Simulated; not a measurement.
# N_O in ZnO (P6_3mc), charge −1, part 2 of 2

How does the lattice of ZnO (P6_3mc) respond to N_O at charge −1, and which states lie at the filling edge? The model is a cell of 72 host atoms with 1 O taken out and 1 N put in.

Plane-wave PAW DFT, PBE; relaxation and single points of a defect supercell at fixed charge in a uniform background.

So far: The structure; Relaxing the atoms, PBE.

### 3. Single point

Level of this step: plane-wave PAW DFT, PBE; single point of a charged defect supercell on the structure relaxed with PBE; PAW set soft_1.

Defect states can disperse in a cell of this size, so the energy is taken again at a 2×2×2 shifted mesh, on the relaxed structure. This run also reports how far each state near the gap is spread.

The sampling is now a 2×2×2 shifted mesh.

File qm1.point/input.yaml:

```yaml
crystal:
  checkpoint: "../qm1.relax_smeared.run"
  host: checkpoint
total_charge: -1
basis:
  ecutwfc: 420
  xc_grid: 2
hamiltonian:
  xc: pbe
  pseudopotentials: { kind: paw, paw: { folder: soft_1 } }
kpoints:
  mp_grid: { grid: [2, 2, 2], shift: [0.5, 0.5, 0.5] }
scf:
  occupations: { method: fermi_dirac, width: 0.01 }
  max_iter: 60
output:
  forces: true
  eigenvalues: true
  charged_corrections:
    epsilon: [5.21, 5.21, 5.27]
    static_epsilon: [10.46, 10.46, 11.47]
    defect_position: [0.555556, 0.444444, 0.440271]
  eigenstates: { localisation: true }
  populations: true
  band_densities: [{ bands: [v1, v1] }, { bands: [c1, c1] }]
  write_density: true
  write_potential: true
  volumetric_format: npy
checkpoint:
  read: "../qm1.relax_smeared.run"
  write: "../qm1.point.run"
  compress: false
  write_wavefunctions: false
  write_every: 100000
```

Run with:

```console
> dft run input.yaml --threads 4 --pin off --max-ram 7536MiB --backend cpu --events-out ev --progress --plain --runs-dir out
```

Numbers of over 12 decimals in the logs are rounded to 6 here.

Log:

```text
[...]
Warning: the atoms were moved onto the symmetric positions of the space group found under crystal.symmetry.tolerance 1.0e-5 (fractional; [...]
Warning: crystal.symmetry: narrowed to the stabiliser of the k-point mesh — unitary ops 6 → 2; [...]
Warning: checkpoint.read: the run can stay near the saved state's solution: 62 site(s) moved relative to the saved geometry (max |Δs| = 4.886e-6 fractional); [...]
crystal.checkpoint: the structure is that of <dir>, a `relax` run, at its step 6: its result, under pbe at a charge of -1 e; 72 atoms read, 0 with a starting moment; crystal.structure_sha256 for this input is
[...]
Crystal: 72 atoms, lattice volume = 887.815 Å³
Basis set: ecut = 420 eV, 17399 PW (Γ), exchange–correlation on 144×144×144 points (8 copies of the dense FFT grid, shifted against one another)
Bands: 396, of which v1, the nominal top of the filled ones, is band 324 counted from 1 (323 counted from 0)
Symmetry: 2 space group operations
k-points: 3 of 8 (time reversal used)
[...]
iter 1 solved again at ethr=2.08e-5 eV; its pass at ethr=3.10e-3 eV (dr2=1.35e-1 eV) is discarded
[...]
SCF iter   9: F=-139734.185393 eV  HF=-139734.185393 eV  |F-HF|=6.57e-8  |Δ(HF+E_count)|=   2.38e-7  Δρ=3.45e-6  dr2=7.44e-8  ethr=1.54e-11  ⟨swp⟩=9.7  Hψ=7443  notcnv=0
SCF 1 converged in 9 iterations: F = -139734.185393 eV  dr2 = 7.44e-8
[...]
SCF converged after 9 iterations
Free energy (F): -139734.185393 eV
[...]
Internal energy: -139734.185393 eV  (E = F + TS)
E sigma→0 (E₀):  -139734.185393 eV
Fermi energy:    7.701442 eV
[...]
--- Forces (eV/Å), atoms counted from 1 ---
  atom   1  Zn    -0.01607663    -0.01165235    -0.02611206
  atom   2  Zn    -0.00411665    -0.00276009    -0.01746628
  [... 27 atoms left out ...]
  atom  30  Zn    -0.00202558    -0.08489373     0.00645763
  atom  31  O     -0.00050184     0.02444185    -0.01919356
  [... 1 atom left out ...]
  atom  33  Zn    -0.00194507     0.00112299    -0.10933134
  [... 1 atom left out ...]
  atom  35  O      0.04041386    -0.02333295     0.04602318
  atom  36  N      0.00377202    -0.00217777    -0.01333504
  atom  37  Zn     0.00073001    -0.00042147     0.01914064
  atom  38  Zn    -0.07469956     0.04312781     0.01060711
  atom  39  O      0.02074828    -0.01197903    -0.02218396
  [... 22 atoms left out ...]
  atom  62  Zn     0.07250734     0.04420107     0.00645763
  atom  63  O     -0.02141818    -0.01178632    -0.01919356
  [... 9 atoms left out ...]
  max |Σ_I F_I| component: 1.87e-4 eV/Å
[...]
F Makov-Payne    = n/a  (the rows are of the electrons' constant alone; dft place-levels tells what screens the charge)
[...]
--- Band table (eV) ---
[...]
[... further k-points left out ...]
--- Löwdin populations: 72 sites ---
  site symbol       q [e]
     0     Zn     10.5684
     1     Zn     10.5658
  [... 27 atoms left out ...]
    29     Zn     10.5999
    30      O      7.2766
  [... 1 atom left out ...]
    32     Zn     10.6045
  [... 1 atom left out ...]
    34      O      7.2744
    35      N      6.6656
    36     Zn     10.5703
    37     Zn     10.5999
    38      O      7.2766
  [... 22 atoms left out ...]
    61     Zn     10.5999
    62      O      7.2766
  [... 9 atoms left out ...]
  spilling = 0.009501 (of n_electrons = 648.000000)
--- Band densities, each state counted as filled ---
  window                                       electrons  max residual (eV)  cut levels
  bands: [v1, v1]                               2.000000             1.6e-9           0
  bands: [c1, c1]                               2.000000             1.8e-4           0
```

Elapsed: 98 s, on 4 threads of Arm Neoverse V2, shared host; peak memory 4.7 GiB.

Under PBE at a 2×2×2 shifted mesh the largest force component on this structure is 0.11 eV/Å, so it isn't at rest in these settings.

From eigenstates.tsv, first k-point; energies on the run's zero. The participation number counts the atoms that a state is spread over, of 72; bands count from 0.

```
spin  band  energy (eV)  occupation  participation  largest share on  share
both   318        6.247        2.00           49.6               O40   0.04
both   319        6.338        2.00           53.4               O23   0.03
both   320        6.385        2.00           56.3               O51   0.03
both   321        6.843        2.00            6.7               N36   0.35
both   322        6.937        2.00            6.5               N36   0.35
both   323        7.005        2.00            7.1               N36   0.33
both   324        8.867        0.00           70.0               N36   0.02
both   325        9.656        0.00           59.7              Zn10   0.02
both   326        9.722        0.00           59.5               O40   0.03
both   327        9.960        0.00           69.2               O52   0.02
both   328       10.517        0.00           56.9               O47   0.03
```

Under PBE at the first k-point of a 2×2×2 shifted mesh, the highest filled state is spread over 7 of 72 atoms, and the lowest empty one, 1.86 eV above it, is spread over 70 of 72 atoms.

Löwdin populations of the atoms near the centre, and their excess over far atoms of the same element, which can also hold differences between inequivalent host sites (the log counts sites from 0):

```
atom  distance from the centre (Å)  electrons  excess
 N36                          0.00      6.666       -
Zn38                          1.92     10.600   0.036
Zn62                          1.92     10.600   0.035
Zn30                          1.92     10.600   0.035
Zn33                          1.93     10.604   0.040
Zn37                          3.22     10.570   0.006
 O39                          3.28      7.277   0.000
 O63                          3.28      7.277   0.000
```

Smooth density of the highest filled band in the ac plane at fractional y = 0.444, through the centre, with atoms of Zn and O and N within 0.45 Å of it.

Ten steps, logarithmic in the rise over the least value, from '0' (0.00 Å⁻³) to '9' (0.36 Å⁻³), each cell a mean:
```
0000001100000000000000001100
0000011100000000000000001100
0000000000000000000000000000
0000000000000000000000000000
0000000000000000000000000000
0000012100000012200000001200
0000001000000002100000001100
0000000000000000000000000000
0000000000000000000000000000
0000000000000000000000000000
0000000000122210122221000000
1001111210233453454332011011
1012455630234698886431146553
1012466740135799996421157664
1001231320124565565310023232
0000000000012221122100000000
0000000000000035420000000000
0000012100000058730000002200
0000011100000036520000001100
0000000000000000000000000000
0000000000000000000000000000
0000000000000000000000000000
0000000000000000000000000000
0000000000000000000000000000
```
Columns run along a (9.8 Å), rows up along c (10.6 Å). Atoms in or near the plane, at fractional coordinates: Zn at (0.22, 0.25), O at (0.22, 0.44), Zn at (0.22, 0.75), O at (0.22, 0.94), Zn at (0.56, 0.26), N at (0.56, 0.44), Zn at (0.56, 0.74), O at (0.56, 0.94), Zn at (0.89, 0.25), O at (0.89, 0.44), Zn at (0.89, 0.75), O at (0.89, 0.94).

Smooth density of the lowest empty band in the ac plane at fractional y = 0.444, through the centre, with atoms of Zn and O and N within 0.45 Å of it.

Ten steps, logarithmic in the rise over the least value, from '_' (0.05 × 1e-2 Å⁻³) to '@' (3.60 × 1e-2 Å⁻³), each cell a mean:
```
::==--..==%%@@##--::--==::..**%%%%++..--==--..++%%@@##::
..----..==%%@@%%==..----::::##@@@@**..::--::..**@@@@##--
::----..::++**++::::----::..++##**--..::--::..--****==..
--------::......::--------::......::::--------::....::::
------====--::::----------==--::::----------==--::::--==
--::::----==**==----::::------++++----::..::----++**----
......::----==--::..__..::----++==::::......::::====--::
........--------::........::--------::......::--------::
......::----==----........::--------::......::--====--::
------------------::::::::::::::::::::::::::------------
--====--::....::::------::::::::::::::::----::::....::::
------::..--==--..::----::--++****==::::--::....--==::..
..::::..==%%%%##--__..::::++%%@@@@##==::::..__++%%%%##--
__....__++@@@@%%==____..::++%%@@@@%%==....____++@@@@%%==
......__::++**++::__......--**%%##**--......__--++**++..
::::::::::....::::::::::..::------::::..::::::::......::
--------==----------::::::::--++==::::::::--==--------==
--::::----==**==----::::::::==%%##::::::::------++**----
......::----==----::......::--**++::::......::--====::::
........--======--........::==++++--::......::--====--::
......::--====--::........::--====--::......::--====--::
------------------::::::----------------::::------------
========--::....::--======--::....::--======--::....::--
======--..::--::..--====--::..--::..::======::..----::..
```
Columns run along a (9.8 Å), rows up along c (10.6 Å). Atoms in or near the plane, at fractional coordinates: Zn at (0.22, 0.25), O at (0.22, 0.44), Zn at (0.22, 0.75), O at (0.22, 0.94), Zn at (0.56, 0.26), N at (0.56, 0.44), Zn at (0.56, 0.74), O at (0.56, 0.94), Zn at (0.89, 0.25), O at (0.89, 0.44), Zn at (0.89, 0.75), O at (0.89, 0.94).

Valence density in the ac plane at fractional y = 0.444, through the centre, with atoms of Zn and O and N within 0.45 Å of it. It is the smooth field of the valence electrons, not physical close to the nuclei.

Ten steps, logarithmic in the rise over the least value, from '_' (0 e/Å³) to '@' (28 e/Å³), each cell a mean:
```
........--++**++--........::==**++--..........--++**==::
..____..--****++--..____..::++****==..______..==****++::
________::======::________..--++==--..______..::====--..
________..::::::..__________..::::..__________..::::..__
________..==++==::________..::====::__________::==++--..
______..--%%@@%%--..____..::**@@%%==..______..==@@@@**::
........::**%%**--........::++@@%%==..........==##%%++::
..........::--::............::----::............::--::..
________________________________________________________
________________________________________________________
______________________..________________________________
..........::--::............::--::::............::--::..
........--++**++--........::==++==--::........--++**==::
..____..--****++--..____..::==++++==::..____..==****++::
________::====--::________..--====::..______..::====--..
________..::::::..________..::::::..__________..::::..__
________..==**==::________..==****--..______..::++++--..
______..--##@@%%--..____..::**@@@@++..______..++@@@@**::
........::**%%**--..........==##**--..........==##%%++::
..........::::::..............::::..............::::....
________________________________________..______________
________________________________________________________
________________________________________________________
..........::--::............::::::..............::::::..
```
Columns run along a (9.8 Å), rows up along c (10.6 Å). Atoms in or near the plane, at fractional coordinates: Zn at (0.22, 0.25), O at (0.22, 0.44), Zn at (0.22, 0.75), O at (0.22, 0.94), Zn at (0.56, 0.26), N at (0.56, 0.44), Zn at (0.56, 0.74), O at (0.56, 0.94), Zn at (0.89, 0.25), O at (0.89, 0.44), Zn at (0.89, 0.75), O at (0.89, 0.94).

From the caveats of place-levels on the PBE run of this state at a 2×2×2 shifted mesh, each cut to its opening words:

- charge −1: it parts from the run at its places by a charge that spreads by about 1.9 Å along one vector (1.5 Å or more is wide), by its potential at epsilon [5.21, 5.21, [...]

### 4. What came out

```yaml
charge: −1
total_moment: none, the run has no spin polarisation
energy_gained_in_the_first_finished_relaxation_of_this_state_as_set_up: 0.59 eV, from the randomly displaced start
largest_displacement_from_the_ideal_sites: 0.09 Å
neighbours_of_n36: Zn 1.92, Zn 1.92, Zn 1.92, Zn 1.93, Zn 3.22, O 3.28, O 3.28, O 3.28, O 3.30, O 3.30, O 3.30, O 3.30, O 3.30, O 3.30 Å
move_of_n36_off_its_site: 0.01 Å
highest_filled_state_at_the_first_k_point: spread over 7 of 72 atoms
lowest_empty_state_at_the_first_k_point: 1.86 eV above it, spread over 70 of 72 atoms
```

At charge −1 the cell relaxes by 0.59 eV from its start (a figure that depends in part on that start) in its first finished relaxation; after the last one (PBE) atoms stand up to 0.09 Å from the ideal sites; at the first k-point the highest filled state is spread over 7 of 72 atoms and the lowest empty one lies 1.86 eV above it. place-levels (PBE) holds charge −1 at 0 μB (lowest) and 2 μB (1.57 eV over the lowest). The energy fell by 0.595 eV from the randomly displaced start; against the sites as typed, Zn33 ends farthest off, by 0.09 Å, once the mean shift is taken out. Against a neutral run at the same places, place-levels reads the difference in charge as wide (1.90 Å where it is widest against the cell, wide from 1.48 Å); the carrier so read can be that of either run. Keep in mind: PBE makes the gap too small and tends to spread out bound carriers; force components of up to 0.11 eV/Å remain in a run at the final settings.

[Logs are printed without paths, hosts, clocks, repeated set-up lines and the standing remarks that a program may print on its own settings, such as how far it seeks lower states.]

[Hosts, paths, dates, database ids (printed as entryN), source tags and the programs' standing remarks are cut or masked in the printed files.]

[A defect's name tells the site on which it was built; relaxed atoms can leave that site.]

[For some hosts the program warned that the k-mesh of the response run may be too coarse for force constants and the static dielectric constant; such warnings are not shown here.]
